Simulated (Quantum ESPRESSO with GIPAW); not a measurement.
## 19F and 43Ca NMR of CaF2 (Fluorite), calculated

Wanted: NMR shieldings for each site of CaF2 (Fluorite).

**The experiment.** The 19F shift is -108 ppm against CFCl3, in “NMR parameters in alkali, alkaline earth and rare earth fluorides from first principle calculations” (2011; arXiv:1105.1645).

Main program and level: Quantum ESPRESSO with GIPAW 8.0dev (patched build); DFT, PBEsol, plane-wave PAW (pslibrary 1.0.0 recipes), scalar-relativistic, GIPAW; a patched development version of the program.

## 1. Starting point

It takes space group Fm-3m (No. 225, cubic). Conventional cell: a = 5.462 Å, b = 5.462 Å, c = 5.462 Å, α = 90.00°, β = 90.00°, γ = 90.00°. Nearest to Ca lie 8 F at 2.37 Å. Nearest to F lie 4 Ca at 2.37 Å. Farther neighbours and most contacts between anions are not listed.

The cell is an entry of the Crystallography Open Database.

## 2. Self-consistent run

First the ground state. The response equations take the occupied wavefunctions as exact, so conv_thr is set much tighter than for an energy. No empty states are asked for: the response is solved without them. The mesh has a spacing of 0.34 Å⁻¹ at most. The PAW files were made with ld1.x from the pslibrary 1.0.0 recipes, with GIPAW reconstruction switched on (the recipe of F slightly mended, as the packaged one fails to give a sound file).

File scf.in:

```
&control
  calculation = 'scf'
  prefix = 'x'
  outdir = './tmp/'
  pseudo_dir = './'
/
&system
  ibrav = 0
  nat = 3
  ntyp = 2
  ecutwfc = 55
  ecutrho = 330
  nbnd = 12
/
&electrons
  conv_thr = 1.0d-10
  mixing_beta = 0.7
  electron_maxstep = 100
/
ATOMIC_SPECIES
  Ca 40.078 Ca.pbesol-spn-kjpaw_psl.1.0.0-gipaw.UPF
  F 18.998 F.pbesol-n-kjpaw_psl.1.0.0-gipaw.UPF
CELL_PARAMETERS angstrom
  0.00000000 2.73100000 2.73100000
  2.73100000 0.00000000 2.73100000
  2.73100000 2.73100000 0.00000000
ATOMIC_POSITIONS crystal
  Ca 0.00000000 0.00000000 0.00000000
  F 0.75000000 0.75000000 0.75000000
  F 0.25000000 0.25000000 0.25000000
K_POINTS automatic
  6 6 6 0 0 0
```

Launch:

```
> mpirun -np 4 pw.x -nk 4 -in scf.in > scf.out
```

What it wrote:

```text
using ibrav=0 with symmetry is DISCOURAGED, use correct ibrav instead

     bravais-lattice index     =            0
     lattice parameter (alat)  =       7.2985  a.u.
     unit-cell volume          =     274.9107 (a.u.)^3
     number of atoms/cell      =            3
     number of atomic types    =            2
     number of electrons       =        24.00
     number of Kohn-Sham states=           12
     kinetic-energy cutoff     =      55.0000  Ry
     charge density cutoff     =     330.0000  Ry
     scf convergence threshold =      1.0E-10
     mixing beta               =       0.7000
     number of iterations used =            8  plain     mixing
     Exchange-correlation= SLA-PW-PSX-PSC
                           (   1   4  10   8   0   0   0)
[...]
Ca               10.00    40.07800     Ca( 1.00)
     F                 7.00    18.99800     F ( 1.00)

     48 Sym. Ops., with inversion, found
[...]
number of k points=    16
[...]
Dense  grid:    27725 G-vectors     FFT dimensions: (  45,  45,  45)

     Smooth grid:    15089 G-vectors     FFT dimensions: (  36,  36,  36)

     Check: negative core charge=   -0.000003

     Initial potential from superposition of free atoms

     starting charge      23.9954, renormalised to      24.0000
     Starting wfcs are   16 randomized atomic wfcs

     Self-consistent Calculation

     iteration #  1     ecut=    55.00 Ry     beta= 0.70
     Davidson diagonalization with overlap
     ethr =  1.00E-02,  avg # of iterations =  1.4

     total energy              =    -249.59666194 Ry
     estimated scf accuracy    <       0.41397738 Ry

     iteration #  2     ecut=    55.00 Ry     beta= 0.70
     Davidson diagonalization with overlap
     ethr =  1.72E-03,  avg # of iterations =  5.6

     total energy              =    -249.78024322 Ry
     estimated scf accuracy    <       0.49524675 Ry

     iteration #  3     ecut=    55.00 Ry     beta= 0.70
     Davidson diagonalization with overlap
     ethr =  1.72E-03,  avg # of iterations =  2.1

     total energy              =    -249.83572432 Ry
     estimated scf accuracy    <       0.02949689 Ry

[...]
total energy              =    -249.87448274 Ry
[...]
iteration # 15     ecut=    55.00 Ry     beta= 0.70
     Davidson diagonalization with overlap
     ethr =  6.04E-12,  avg # of iterations =  2.2

     total energy              =    -249.87448274 Ry
     estimated scf accuracy    <          2.5E-10 Ry

     iteration # 16     ecut=    55.00 Ry     beta= 0.70
     Davidson diagonalization with overlap
     ethr =  1.04E-12,  avg # of iterations =  6.2

     End of self-consistent calculation
     [one-electron energies left out]

!    total energy              =    -249.87448274 Ry
     total all-electron energy =     -1758.037161 Ry
     estimated scf accuracy    <          7.2E-11 Ry

     The total energy is the sum of the following terms:
     one-electron contribution =     -64.89701282 Ry
     hartree contribution      =      45.98399246 Ry
     xc contribution           =     -31.08645475 Ry
     ewald contribution        =    -120.05197736 Ry
     one-center paw contrib.   =     -79.82303028 Ry

     convergence has been achieved in  16 iterations
[...]
JOB DONE.
```

Elapsed: 7.9 s, on 4 MPI ranks of Arm Neoverse V1, shared host; peak memory 0.4 GiB.

It converged in 16 cycles to an estimated accuracy of 7e-11 Ry, on 16 irreducible k-points.

## 3. Shieldings

The job finds the current that a weak uniform field induces (applied as a long wave, q_gipaw) and the field that this current makes at each nucleus. On atoms with p or d valence electrons much of the paramagnetic part arises close to the nucleus, where the PAW partial waves rebuild the true states. pawproj makes the reconstruction use the PAW data sets' own projectors.

File nmr.in:

```
&inputgipaw
  job = 'nmr'
  prefix = 'x'
  tmp_dir = './tmp/'
  restart_mode = 'from_scratch'
  verbosity = 'low'
  q_gipaw = 0.01
  spline_ps = .true.
  conv_threshold = 1.0d-11
  use_nmr_macroscopic_shape = .false.
  pawproj(1) = .true.
  pawproj(2) = .true.
/
```

Launch:

```
> mpirun -np 4 gipaw.x -in nmr.in > nmr.out
```

What it wrote:

```text
[banner, memory and clock lines left out]
[a note of our patched build left out]

     Parallelizing q-star over 1 images

     IMPORTANT: XC functional enforced from input :
     Exchange-correlation= PBESOL
                           (   1   4  10   8   0   0   0)
     Any further DFT definition will be discarded
     Please, verify this is what you really want

     Check: negative core charge=   -0.000003
[...]
projs nearly linearly dependent: l=0  n1,n2= 1, 2  s=  0.99168239
[...]
alpha_pv=     71.6510 eV

     spline_ps is .false., expect some extrapolation errors

     q-space interpolation up to    66.00 Rydberg

     GIPAW job: nmr
     NMR macroscopic correction: no
[...]
Computing the magnetic susceptibility     isolve=0    ethr=  0.1000E-10
     Starting from scratch
     k-point #    1 of    16      pool #  1    cpu time:       0.6
[...]
End of magnetic susceptibility calculation

     f-sum rule (1st term):
           -21.7865          0.0000          0.0000
             0.0000        -21.7865          0.0000
             0.0000          0.0000        -21.7865

     f-sum rule (2nd term):
            -1.0103         -0.0000         -0.0000
            -0.0000         -1.0103         -0.0000
            -0.0000         -0.0000         -1.0103

     f-sum rule (should be   -22.7924):
           -22.7968          0.0000          0.0000
             0.0000        -22.7968          0.0000
             0.0000          0.0000        -22.7968

[... susceptibilities left out ...]
     Contributions to the NMR chemical shifts: -------------------------------

     Macroscopic shape contribution in ppm:                    0.00
             0.0000          0.0000          0.0000
             0.0000          0.0000          0.0000
             0.0000          0.0000          0.0000

     Core contribution in ppm:

     Atom  1  Ca  pos: (  0.000000  0.000000  0.000000)  core sigma:        1264.01
     Atom  2  F   pos: (  1.060660  1.060660  1.060660)  core sigma:         305.83
     Atom  3  F   pos: (  0.353553  0.353553  0.353553)  core sigma:         305.83

     Bare contribution in ppm:

     Atom  1  Ca  pos: (  0.000000  0.000000  0.000000)  bare sigma:         106.78
[...]
Atom  2  F   pos: (  1.060660  1.060660  1.060660)  bare sigma:          72.53
[...]
Atom  3  F   pos: (  0.353553  0.353553  0.353553)  bare sigma:          72.53
[...]
Diamagnetic contribution in ppm:

     Atom  1  Ca  pos: (  0.000000  0.000000  0.000000)  dia sigma:          -3.48
[...]
Atom  2  F   pos: (  1.060660  1.060660  1.060660)  dia sigma:          43.19
[...]
Atom  3  F   pos: (  0.353553  0.353553  0.353553)  dia sigma:          43.19
[...]
Paramagnetic contribution in ppm:

     Atom  1  Ca  pos: (  0.000000  0.000000  0.000000)  para sigma:        -501.75
[...]
Atom  2  F   pos: (  1.060660  1.060660  1.060660)  para sigma:          95.88
[...]
Atom  3  F   pos: (  0.353553  0.353553  0.353553)  para sigma:          95.88
[...]
Paramagnetic US occ-occ contribution in ppm:

     Atom  1  Ca  pos: (  0.000000  0.000000  0.000000)  para_oo sigma:          -2.93
[...]
Atom  2  F   pos: (  1.060660  1.060660  1.060660)  para_oo sigma:           0.90
[...]
Atom  3  F   pos: (  0.353553  0.353553  0.353553)  para_oo sigma:           0.90
[...]
Paramagnetic US L_R Q_R contribution in ppm:

     Atom  1  Ca  pos: (  0.000000  0.000000  0.000000)  para_lq sigma:         263.51
[...]
Atom  2  F   pos: (  1.060660  1.060660  1.060660)  para_lq sigma:        -314.79
[...]
Atom  3  F   pos: (  0.353553  0.353553  0.353553)  para_lq sigma:        -314.79
[...]
Total NMR chemical shifts in ppm: ---------------------------------------
     (adopting the Simpson convention for anisotropy and asymmetry)-----------

     Atom  1  Ca  pos: (  0.000000  0.000000  0.000000)  Total sigma:        1126.15
          1126.1530         -0.0000         -0.0000
            -0.0000       1126.1530         -0.0000
            -0.0000         -0.0000       1126.1530

     Ca      1    anisotropy:     -0.00    eta:    0.0000
[...]
Atom  2  F   pos: (  1.060660  1.060660  1.060660)  Total sigma:         203.54
           203.5397         -0.0000          0.0000
            -0.0000        203.5397          0.0000
             0.0000         -0.0000        203.5397

     F       2    anisotropy:      0.00    eta:    0.0000
[...]
Atom  3  F   pos: (  0.353553  0.353553  0.353553)  Total sigma:         203.54
[... its tensor is left out ...]
```

Run time: 55 s. Hardware: 4 MPI ranks; peak memory 0.27 GiB.

The f-sum rule is met to 0.0044 of 22.8 (0.02 %). Converged shieldings require that this miss be small, but a small miss does not prove them.

From the symmetric part of each tensor, with principal values σ11 ≤ σ22 ≤ σ33: σ_iso is their mean, the span is σ33 − σ11 and the skew 3(σ_iso − σ22)/span. (gipaw.x prints an anisotropy in another convention.)

```
site  atom no.  atoms in cell  σ_iso (ppm)  span (ppm)  skew
  Ca         1              1         1126           0     -
   F         2              2        203.5         0.0     -
```

The macroscopic shape term is switched off. For a spherical sample the valence susceptibility of this run would add about 8 ppm to every site, a rough estimate, since the susceptibility converges slowly and lacks part of the PAW terms. Differences within the crystal don't depend on it, but shieldings of different compounds can't be compared to better than a few ppm without it.

Ca and F sit on cubic site symmetry, where the tensor must be isotropic.

## 4. NMR parameters by site

Covalently bonded atoms count as neighbours within 1.18 times the sum of their radii. Otherwise a cation's neighbours lie within 1.2 times its shortest bond (1.3 for large cations, each anion's radius taken off where they differ), and an anion's are the cations that count it.

```
site  atom no.  atoms in cell  surroundings  bonds (Å)  σ_iso (ppm)
  Ca         1              1          CaF8      2.365         1126
   F         2              2  bound to Ca4      2.365        203.5
```

## 5. Comparison with the measured values

Without a fitted line the measured shift still tests the calculation: for an exact theory σ + δ is one number for all compounds of a nucleus, up to the shape term, which is left out of σ and differs by some ppm between compounds.

```
nucleus, site  σ_iso (ppm)  measured δ (ppm)  σ + δ (ppm)  σ + δ of other compounds, same level
       19F, F        203.5              -108         95.5                             ScF3 48.2
```

## 6. Summary of results

```yaml
19f_shielding_without_shape_term: 203.5 ppm
43ca_shielding_without_shape_term: 1126 ppm
```

19F has one site (bound to Ca4), with isotropic shielding 203.5 ppm (shape term left out). A shift needs a reference, δ = σ_ref − σ, fixed on measured compounds; for 19F of this kind at this level too few were at hand, or they scattered too widely about a line, so none is given. For 19F, σ + δ is 95.5 ppm here and 48.2 ppm in ScF3: with that reference and slope one the shift would be off by -47.4 ppm. No sound run at another cutoff or mesh is at hand, so convergence rests on the f-sum rule and on experience with these files. Semilocal functionals place the empty 3d states of Ca too low, which is known to deshield neighbouring F too much. This build of gipaw.x prints that it is not audited and that its numbers are no references by themselves. It also reports spline_ps as false although the input sets it; why was not traced.

[Banner, clock, file and message-heading lines were taken out of the pw.x and gipaw.x logs.]

[Logs are printed without paths, hosts, clocks, repeated set-up lines and the standing remarks that a program may print on its own settings, such as how far it seeks lower states.]

[Hosts, paths, dates, database ids (printed as entryN), source tags and the programs' standing remarks are cut or masked in the printed files.]

[Where no reference line passes its bar on scatter, no shift is given, so a measured shift of this compound may stand uncompared.]
